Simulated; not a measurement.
**GaN (F-43m): a sound gap and some common mistakes**

A sound PBE run on GaN (F-43m) is set beside faulty ones.

Method: DFT, PBE, plane waves, PAW; PAW set soft_1.

## Step 1: Starting point

The structure is cubic, space group F-43m (No. 216). Conventional cell: a = 4.507 Å, b = 4.507 Å, c = 4.507 Å, α = 90.00°, β = 90.00°, γ = 90.00°. Ga has 4 N at 1.95 Å nearest. Nearest to N lie 4 Ga at 1.95 Å. Farther neighbours and most contacts between anions are not listed.

The cell and positions are those that the Materials Project relaxed with its own functionals (PBE, PBE+U or r2SCAN), kept fixed. This is not the form that GaN usually takes at ambient conditions.

## Step 2: The sound run: PBE bands

Levels along a band path, at the cheap level, show where the edges lie and whether the meshes to come will hold them.

input.yaml

```yaml
crystal:
  lattice:
    - [0.0, 2.2535006075, 2.2535006075]
    - [2.2535006075, 0.0, 2.2535006075]
    - [2.2535006075, 2.2535006075, 0.0]
  atoms:
    - { symbol: Ga, position: [0.0, 0.0, 0.0] }
    - { symbol: "N", position: [0.75, 0.75, 0.75] }
kpoints:
  mp_grid: { grid: [8, 8, 8] }
  band_path:
    path:
      - [[0.0, 0.0, 0.0], [-0.5, -0.5, 0.0], [-0.375, -0.375, 0.25]]
      - [[-0.375, 0.0, 0.375], [0.0, 0.0, 0.0], [0.0, 0.0, 0.5], [-0.5, -0.25, 0.25], [-0.5, -0.5, 0.0]]
    npoints: 10
hamiltonian:
  xc: pbe
  pseudopotentials: { kind: paw, paw: { folder: soft_1 } }
scf:
  occupations: { method: fermi_dirac, width: 0.02 }
  n_extra_bands: 4
output:
  eigenvalues: true
  write_density: true
  write_potential: true
  elf: true
  volumetric_format: npy
```

Command:

```bash
dft run input.yaml --threads 3 --pin off --max-ram 92160MiB --backend cuda --events-out ev --progress --plain --runs-dir out --devices 1 --max-vram 13GiB
```

Numbers of over 12 decimals in the logs are rounded to 6 here.

What it wrote:

```text
scf.n_extra_bands = 4 over 9 filled bands (N_el = 18.0): the run solves 13 bands
GPUs: using 1 of 1 available (devices: 1).
Engine: dft, x86_64-unknown-linux-gnu
Pseudopotentials: kind: paw
Pseudopotential: Ga, paw, valence charge 13, recommended cutoff 420 eV (normal), soft_1/Ga.paw
Pseudopotential: N, paw, valence charge 5, recommended cutoff 420 eV (normal), soft_1/N.paw
Functional definition: PBE
  parameter kappa = 0.804
  parameter beta = 0.066725
  exchange = pbe_x(kappa = kappa, mu = beta*pi^2/3)
  correlation = pbe_c(beta = beta)
device memory: the entry about to start is reckoned to put 0.6 GiB on a device that reports 61.5 GiB free (of which the cap on the GPU budget leaves the run 13.0 GiB)
GPU FFT provider: cuFFT
GPU libraries: cuBLAS 13.8.2, cuFFT 12.4.0, cuSOLVER 12.3.4
Crystal: 2 atoms, lattice volume = 22.888 Å³
Basis set: ecut = 420 eV, 459 PW (Γ)
Bands: 13, of which v1, the nominal top of the filled ones, is band 9 counted from 1 (8 counted from 0)
Symmetry: 24 space group operations
Space group: F-43m (ITA 216), of the structure as read, at distance tolerance 2.8e-5 Å
k-points: 29 of 512 (time reversal used)
Non-local potential: Ga, projectors of the file, l = 0: 2, l = 1: 2, l = 2: 3, l = 3: 1
Non-local potential: N, projectors of the file, l = 0: 2, l = 1: 2, l = 2: 1
PAW form: soft (Blöchl's): semilocal exchange-correlation on the pseudo side does not see the compensation charge
PAW one-centre angular grid: Ga, 590 points (default); XC on 64 Gauss nodes
PAW one-centre angular grid: N, 110 points (default); XC on 64 Gauss nodes
Initial density: superposition of atomic densities (chi_scale 0.1, normalization cell, long waves kept (reshape's long-wave potential 0.00 eV rms))
Initial wavefunctions: pseudopotential atomic-orbital guess
GPU buffer pool allocated for 13824 grid points (all kernels)
GPU transforms: local potential and band sums: pruned to the plane-wave sphere, on 24×24×24
Functional: x = pbe(κ = 0.804, μ = 0.219515), c = pbe(β = 0.066725)
SCF iter   1: F=—  HF=-4168.581743 eV  |F-HF|=—  |Δ(HF+E_count)|=         —  Δρ=1.12e-1  dr2=2.52e0  ethr=3.10e-3  ⟨swp⟩=4.2  Hψ=1938  notcnv=0
preconditioner: auto → none  [insulator: Δε(μ)=2.563 eV  Ē_g=19.107 eV  σ=0.020 eV  W_gap=1.00  n_scr=8 (ndim 8)  ℏωp=32.9 eV  f_vac=0.000  D(μ)=0.00/eV (n_scr^D=0)  ε∞_Penn≈4.0]
SCF iter   2: F=—  HF=-4167.982270 eV  |F-HF|=—  |Δ(HF+E_count)|=   5.99e-1  Δρ=4.32e-2  dr2=3.62e-1  ethr=3.10e-3  ⟨swp⟩=2.7  Hψ=932  notcnv=0
SCF iter   3: F=—  HF=-4167.909575 eV  |F-HF|=—  |Δ(HF+E_count)|=   7.27e-2  Δρ=1.18e-2  dr2=1.30e-2  ethr=2.01e-3  ⟨swp⟩=2.7  Hψ=689  notcnv=0
SCF iter   4: F=—  HF=-4167.902695 eV  |F-HF|=—  |Δ(HF+E_count)|=   6.88e-3  Δρ=2.12e-3  dr2=5.06e-4  ethr=7.22e-5  ⟨swp⟩=2.0  Hψ=980  notcnv=0
SCF iter   5: F=—  HF=-4167.902573 eV  |F-HF|=—  |Δ(HF+E_count)|=   1.22e-4  Δρ=3.53e-4  dr2=1.23e-5  ethr=2.81e-6  ⟨swp⟩=2.0  Hψ=747  notcnv=0
SCF iter   6: F=—  HF=-4167.902617 eV  |F-HF|=—  |Δ(HF+E_count)|=   4.45e-5  Δρ=2.36e-5  dr2=7.44e-8  ethr=5.56e-10  ⟨swp⟩=2.8  Hψ=1992  notcnv=0
SCF iter   7: F=-4167.902617 eV  HF=-4167.902617 eV  |F-HF|=3.91e-10  |Δ(HF+E_count)|=   1.11e-7  Δρ=1.77e-6  dr2=5.52e-10  ethr=4.13e-10  ⟨swp⟩=1.0  Hψ=1129  notcnv=0
SCF 1 converged in 7 iterations: F = -4167.902617 eV  dr2 = 5.52e-10
[...]
device memory: the entry about to start is reckoned to put 0.7 GiB on a device that reports 60.5 GiB free (of which the cap on the GPU budget leaves the run 13.0 GiB)
NSCF: frozen V_eff on 62 k-points, pencils in batches of 32, up to order 60
SCF converged after 7 iterations
Free energy (F): -4167.902617 eV
Harris-Foulkes:  -4167.902617 eV  (|F-HF|=3.91e-10)
Internal energy: -4167.902617 eV  (E = F + TS)
E sigma→0 (E₀):  -4167.902617 eV
Fermi energy:    10.508980 eV
--- Per-component energies (eV) ---
  E_band       = -5.810289
  E_kinetic    = 240.840316
  E_local      = -1414.428906  (includes V_loc(G=0)·N_el)
  E_nonlocal   = -54.741312
  E_hartree    = 894.722284
  E_xc         = -122.351692
  E_vxc        = -130.981933  (∫ρ·V_xc dr)
  E_paw        = -2124.509167  (= ΣΔE_a)
  E_vpaw       = -435.943534  (= ΣTr[D̂ρ^β])
  E_aug_tail   = 0.000814  (compensation charges beyond the density's cutoff)
  E_ewald      = -1587.434954
  E_smearing   = -0.000000  (= −TS)
  E_closure    = 0.000000  (closes the sum)
  Σ components = -4167.902617   (vs F -4167.902617, Δ=0.00e0)
--- Band table (eV; the first three rows and the last of 29) ---
  k-point 0: bands = [... 5 lower, -3.5295, 9.6387, 9.6387, 9.6387, 11.3572, 19.9568, 19.9568, 19.9568]
  k-point 1: bands = [... 5 lower, -3.5311, 8.1112, 9.4772, 9.4772, 12.5079, 19.2461, 20.1936, 20.1936]
  k-point 2: bands = [... 5 lower, -3.4738, 5.7841, 9.1188, 9.1188, 13.6982, 18.4235, 20.4109, 20.4109]
  k-point 28: bands = [... 5 lower, -1.5532, 3.9466, 5.9490, 6.0042, 15.8595, 18.0263, 19.9071, 20.7509]
```

Wall time 8.3 s (1 × NVIDIA H100 80GB HBM3 (shared by 6 runs) with 3 threads of AMD EPYC 7R13 (Zen 3), shared host); peak memory 0.89 GiB; 3.1 s of CPU time.

This step gave:

```yaml
filled_bands: 9
gap: 1.718 eV
valence_top_at: Γ
conduction_bottom_at: Γ
least_direct_gap: 1.718 eV
```

The gap is direct, at Γ.

## Step 3: Faulty input 1

input.yaml, the sections that differ from step 2:

```yaml
kpoints:
  mp_grid: { grid: [8, 8, 8] }
scf:
  occupations: { method: fixed }
  n_extra_bands: 4
output:
  eigenvalues: true
basis:
  ENCUT: 500
# crystal, hamiltonian: as in step 2
```

What it wrote:

```text
Error: YAML parse error: error: line 20 column 3: unknown field `ENCUT`, expected one of ecutwfc, ecutrho_ratio, smooth_cutoff_half_width, xc_grid, low_memory, fft_grid_basis, precision, gaussian, splines
  --> <input>:20:3
   |
18 |   eigenvalues: true
19 | basis:
20 |   ENCUT: 500
   |   ^ unknown field `ENCUT`, expected one of ecutwfc, ecutrho_ratio, smooth_cutoff_half_width, xc_grid, low_memory, fft_grid_basis, precision, gaussian, splines
21 | checkpoint: { write: ck, compress: false, write_wavefunctions: fals…
   |
```

The job ended after 0.04 s (3 threads; peak memory 0.028 GiB).

What is the fault?

The run ended with an error.

The program's message: “Error: YAML parse error: error: line 20 column 3: unknown field `ENCUT`, expected one of ecutwfc, ecutrho_ratio, smooth_cutoff_half_width, xc_grid, low_memory, fft_grid_basis, precision, gaussian, spl …”

The fault: a key or word of another program. The word belongs to another program; here the wavefunction cutoff is basis.ecutwfc, the mesh kpoints.mp_grid and the screened hybrid hse06.

## Step 4: Faulty input 2

input.yaml, the sections that differ from step 3:

```yaml
kpoints:
  mp_grid: { grid: [8, 8, 8] }
  band_path:
    path:
      - [0.0, 0.0, 0.0]
      - [-0.5, -0.5, 0.0]
      - [-0.375, -0.375, 0.25]
      - [-0.375, 0.0, 0.375]
      - [0.0, 0.0, 0.5]
      - [-0.5, -0.25, 0.25]
    npoints: 1
scf:
  occupations: { method: fermi_dirac, width: 0.05 }
  n_extra_bands: 4
  max_iter: 60
output:
  eigenvalues: true
  write_density: true
  write_potential: true
  elf: true
  volumetric_format: npy
total_charge: 2
# crystal, hamiltonian: as in step 3
# basis: removed
```

What it wrote:

```text
[...]
GPUs: using 1 of 1 available (devices: 1).
[...]
GPU FFT provider: cuFFT
GPU libraries: cuBLAS 13.8.2, cuFFT 12.4.0, cuSOLVER 12.3.4
Crystal: 2 atoms, lattice volume = 22.888 Å³
Basis set: ecut = 420 eV, 459 PW (Γ)
Bands: 12, of which v1, the nominal top of the filled ones, is band 8 counted from 1 (7 counted from 0)
[... 1 set-up line left out ...]
[...]
k-points: 29 of 512 (time reversal used)
[...]
GPU buffer pool allocated for 13824 grid points (all kernels)
[...]
SCF iter   1: F=—  HF=-4196.092202 eV  |F-HF|=—  |Δ(HF+E_count)|=         —  Δρ=4.73e-1  dr2=2.63e1  ethr=3.10e-3  ⟨swp⟩=4.9  Hψ=2112  notcnv=0
[...]
SCF iter   9: F=-4183.137525 eV  HF=-4183.137525 eV  |F-HF|=7.71e-10  |Δ(HF+E_count)|=   9.44e-7  Δρ=1.64e-6  dr2=5.46e-10  ethr=6.25e-10  ⟨swp⟩=2.7  Hψ=1619  notcnv=0
SCF 1 converged in 9 iterations: F = -4183.137525 eV  dr2 = 5.46e-10
[...]
NSCF: frozen V_eff on 6 k-points
SCF converged after 9 iterations
Free energy (F): -4183.137525 eV
[...]
Internal energy: -4183.119206 eV  (E = F + TS)
E sigma→0 (E₀):  -4183.128365 eV
Entropy (-TS):   -0.018319 eV (-9.160 meV/atom)
Fermi energy:    6.100771 eV
[...]
--- Band table (eV; the first three rows and the last of 29) ---
  k-point 0: bands = [... 4 lower, -3.4736, -3.4736, 7.4212, 7.4212, 7.4212, 11.4934, 20.9611, 20.9611]
  k-point 1: bands = [... 4 lower, -3.4748, -3.4748, 6.5143, 7.3110, 7.3110, 12.2315, 20.1451, 21.1495]
  k-point 2: bands = [... 4 lower, -3.4705, -3.4705, 4.7450, 7.0553, 7.0553, 13.4798, 18.9213, 21.3730]
  k-point 28: bands = [... 4 lower, -3.4666, -2.3145, 3.1506, 4.9434, 5.0845, 16.6160, 16.9110, 20.8736]
```

Run time: 8.5 s. Hardware: 1 × NVIDIA H100 80GB HBM3 (shared by 6 runs) with 3 threads; peak memory 0.88 GiB; 4.5 s of CPU time.

It printed:

| Quantity | Value |
| --- | --- |
| Fermi energy | 6.101 eV |
| gap | -2.337 eV |
| least direct gap | 0 eV |

Q: What is wrong here?

The run ended normally, though the input holds a fault or crude settings.

The fault: a charged cell. The added or removed charge fills or empties states, and the cell is no longer the neutral crystal; it is another system. The gap by band count reads -2.34 eV (the bands overlap) against 1.72 eV.

## Step 5: Faulty input 3

input.yaml, the sections that differ from step 4:

```yaml
kpoints:
  mp_grid: { grid: [1, 1, 1] }
scf:
  occupations: { method: fermi_dirac, width: 0.02 }
  n_extra_bands: 4
output:
  eigenvalues: true
# crystal, hamiltonian: as in step 4
# total_charge: removed
```

What it wrote:

```text
[...]
GPUs: using 1 of 1 available (devices: 1).
[...]
GPU FFT provider: cuFFT
GPU libraries: cuBLAS 13.8.2, cuFFT 12.4.0, cuSOLVER 12.3.4
Crystal: 2 atoms, lattice volume = 22.888 Å³
Basis set: ecut = 420 eV, 459 PW (Γ)
Bands: 13, of which v1, the nominal top of the filled ones, is band 9 counted from 1 (8 counted from 0)
[... 1 set-up line left out ...]
[...]
k-points: 1
[...]
GPU buffer pool allocated for 13824 grid points (all kernels)
[...]
SCF iter   1: F=—  HF=-4156.871078 eV  |F-HF|=—  |Δ(HF+E_count)|=         —  Δρ=2.59e-1  dr2=1.56e1  ethr=3.10e-3  ⟨swp⟩=3.0  Hψ=60  notcnv=0
[...]
SCF iter   8: F=-4151.553542 eV  HF=-4151.553542 eV  |F-HF|=3.56e-9  |Δ(HF+E_count)|=   1.88e-7  Δρ=5.82e-6  dr2=4.75e-9  ethr=5.56e-10  ⟨swp⟩=4.0  Hψ=53  notcnv=0
SCF 1 converged in 8 iterations: F = -4151.553542 eV  dr2 = 4.75e-9
[...]
SCF converged after 8 iterations
Free energy (F): -4151.553542 eV
[...]
Internal energy: -4151.553540 eV  (E = F + TS)
E sigma→0 (E₀):  -4151.553541 eV
Entropy (-TS):   -0.000002 eV (-0.001 meV/atom)
Fermi energy:    12.999269 eV
[...]
--- Band table (eV) ---
  k-point 0: bands = [... 5 lower, -3.8855, 12.7101, 12.7101, 12.7101, 13.2665, 20.3079, 20.3079, 20.3079]
```

Elapsed: 6.2 s, on 1 × NVIDIA H100 80GB HBM3 (shared by 6 runs) with 3 threads; peak memory 0.81 GiB.

It printed:

```
Fermi energy     : 13.00 eV
gap              : 0.5564 eV
least direct gap : 0.5564 eV
```

Question: What is wrong here?

The run ended normally, though the input holds a fault or crude settings.

The fault: gap read at the zone centre alone. One k point gives a poor density, and only the levels at Γ. The gap by band count reads 0.56 eV against 1.72 eV.

## Step 6: Faulty input 4

input.yaml, the sections that differ from step 5:

```yaml
kpoints:
  mp_grid: { grid: [8, 8, 8] }
  band_path:
    path:
      - [0.0, 0.0, 0.0]
      - [-0.5, -0.5, 0.0]
      - [-0.375, -0.375, 0.25]
      - [-0.375, 0.0, 0.375]
      - [0.0, 0.0, 0.5]
      - [-0.5, -0.25, 0.25]
    npoints: 1
scf:
  occupations: { method: fermi_dirac, width: 2.5 }
  n_extra_bands: 12
# crystal, hamiltonian, output: as in step 5
```

What it wrote:

```text
[...]
GPUs: using 1 of 1 available (devices: 1).
[...]
GPU FFT provider: cuFFT
GPU libraries: cuBLAS 13.8.2, cuFFT 12.4.0, cuSOLVER 12.3.4
Crystal: 2 atoms, lattice volume = 22.888 Å³
Basis set: ecut = 420 eV, 459 PW (Γ)
Bands: 21, of which v1, the nominal top of the filled ones, is band 9 counted from 1 (8 counted from 0)
[... 1 set-up line left out ...]
[...]
k-points: 29 of 512 (time reversal used)
[...]
GPU buffer pool allocated for 13824 grid points (all kernels)
[...]
SCF iter   1: F=—  HF=-4172.426838 eV  |F-HF|=—  |Δ(HF+E_count)|=         —  Δρ=7.86e-2  dr2=1.05e0  ethr=3.10e-3  ⟨swp⟩=3.6  Hψ=2373  notcnv=0
[...]
SCF iter   7: F=-4172.133044 eV  HF=-4172.133044 eV  |F-HF|=3.40e-9  |Δ(HF+E_count)|=   4.03e-7  Δρ=4.76e-6  dr2=3.86e-9  ethr=5.56e-10  ⟨swp⟩=4.9  Hψ=2509  notcnv=0
SCF 1 converged in 7 iterations: F = -4172.133044 eV  dr2 = 3.86e-9
[...]
SCF converged after 7 iterations
Free energy (F): -4172.133044 eV
[...]
Internal energy: -4160.746090 eV  (E = F + TS)
E sigma→0 (E₀):  -4166.439567 eV
Entropy (-TS):   -11.386954 eV (-5693.477 meV/atom)
Fermi energy:    11.417735 eV
[...]
--- Band table (eV; the first three rows and the last of 29) ---
  k-point 0: bands = [... 5 lower, -3.7381, 9.0451, 9.0451, 9.0451, 11.0125, 19.8473, 19.8473, 19.8473, ... 8 higher]
  k-point 1: bands = [... 5 lower, -3.7397, 7.6193, 8.8933, 8.8933, 12.1045, 19.0824, 20.0761, 20.0761, ... 8 higher]
  k-point 2: bands = [... 5 lower, -3.7108, 5.3728, 8.5539, 8.5539, 13.3408, 18.1379, 20.2901, 20.2901, ... 8 higher]
  k-point 28: bands = [... 5 lower, -1.9453, 3.6148, 5.5402, 5.6267, 15.5606, 17.6205, 19.7498, 20.3753, ... 8 higher]
```

Elapsed: 11 s, on 1 × NVIDIA H100 80GB HBM3 (shared by 6 runs) with 3 threads; peak memory 0.87 GiB; 2.7 s of CPU time.

It printed:

```
Fermi energy     : 11.42 eV
gap              : 1.967 eV
least direct gap : 1.967 eV
```

**Question.** What is wrong here?

The run ended normally, though the input holds a fault or crude settings.

The fault: smearing of electronvolts. Such a width moves electrons across the gap and changes the density. The gap by band count reads 1.97 eV against 1.72 eV.

## Step 7: What came out

```yaml
sound_run: gap 1.72 eV
a_key_or_word_of_another_program: refused
a_charged_cell: converged, gap -2.34 eV
gap_read_at_the_zone_centre_alone: converged, gap 0.56 eV
smearing_of_electronvolts: converged, gap 1.97 eV
```

**Reading.** 3 of the 4 faulty inputs ran to the end and printed a gap: a normal exit is no proof of a sound input, and warnings, forces and pressure in the log are worth a look.

[Paths, hosts, dates, memory and timing lines, banners, echoed tables and standing remarks are left out of the program output.]

[Logs are printed without paths, hosts, clocks, repeated set-up lines and the standing remarks that a program may print on its own settings, such as how far it seeks lower states.]

[Runs of the session that timed out or met a known fault of the program may be left out.]

[Cells called generated may have been cut or substituted from an entry of the Crystallography Open Database or the Materials Project.]

[Hosts, paths, dates, database ids (printed as entryN), source tags and the programs' standing remarks are cut or masked in the printed files.]
